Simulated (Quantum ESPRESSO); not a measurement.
Computed results, one entry a study.

```
ZrSe2 (P-3m1): zone-centre phonons
1.0
     3.69475    0.00000    0.00000
    -1.84737    3.19974    0.00000
     0.00000    0.00000    5.94508
Zr Se
1 2
Direct
  0.00000 0.00000 0.00000
  0.33333 0.66667 0.26639
  0.66667 0.33333 0.73361
# method: DFT LDA, scalar-relativistic, plane waves, GBRV ultrasoft pseudopotentials
# program: Quantum ESPRESSO 7.5
# settings of one run: cutoff 40 Ry, 9×9×6 k-mesh, Gaussian occupations, smearing width 0.002 Ry, response threshold 1.00e-18, q point (0, 0, 0)
# notes: The database entry behind the starting cell differs from later determinations by our own check (c about 0.8 % long). These are harmonic frequencies at zero temperature: anharmonic shifts and linewidths and thermal expansion are left out. In a metal the frequencies hang on the k mesh and the smearing, most of all near Kohn anomalies. The gap is closed at this level, which can be the usual underestimate of semilocal functionals and leaves polar modes without their LO-TO splitting; the narrow smearing kept for a small-gap crystal asks for a denser k mesh than was used.
# space group after relaxation: P-3m1
# volume per atom: 23.4 Å³
# highest optical zone-centre mode (no LO-TO term): 251.5 cm⁻¹
# lowest optical zone-centre mode: 111.4 cm⁻¹
# imaginary optical modes at the zone centre (no q mesh in this session): none
```

Wall times in the study that this comes from, which may hold more runs than are used here (LDA, ZrSe2, 3 atoms, cutoff 40 Ry), on shared hosts:

| program | run | k-mesh | hardware | runs | wall time |
| --- | --- | --- | --- | --- | --- |
| Quantum ESPRESSO's pw.x | SCF | 6×6×4 | 16 MPI ranks of Arm Neoverse V1 | 1 | 2.9 s |
| Quantum ESPRESSO's pw.x | cell relaxation | 9×9×6 | 16 MPI ranks of Arm Neoverse V1 | 1 | 53 s |
| Quantum ESPRESSO's pw.x | SCF | 9×9×6 | 16 MPI ranks of Arm Neoverse V1 | 1 | 6.6 s |
| Quantum ESPRESSO's ph.x | phonons by linear response | 9×9×6 | 16 MPI ranks of Arm Neoverse V1 | 1 | 3.1 min |
| Quantum ESPRESSO's dynmat.x | zone-centre modes, IR and Raman | 9×9×6 | 1 thread of Arm Neoverse V1 | 2 | 0.47 s each |
| Quantum ESPRESSO's dynmat.x | zone-centre modes, IR and Raman (altered settings) | 9×9×6 | 1 thread of Arm Neoverse V1 | 1 | 0.47 s |

Each time is that of one step. Some steps read the files of earlier runs, which need not all be listed here.

[Host names and launcher messages were left out of these logs when they were recorded.]

[Logs are printed without paths, hosts, clocks, repeated set-up lines and the standing remarks that a program may print on its own settings, such as how far it seeks lower states.]

[Hosts, paths, dates, database ids (printed as entryN), source tags and the programs' standing remarks are cut or masked in the printed files.]
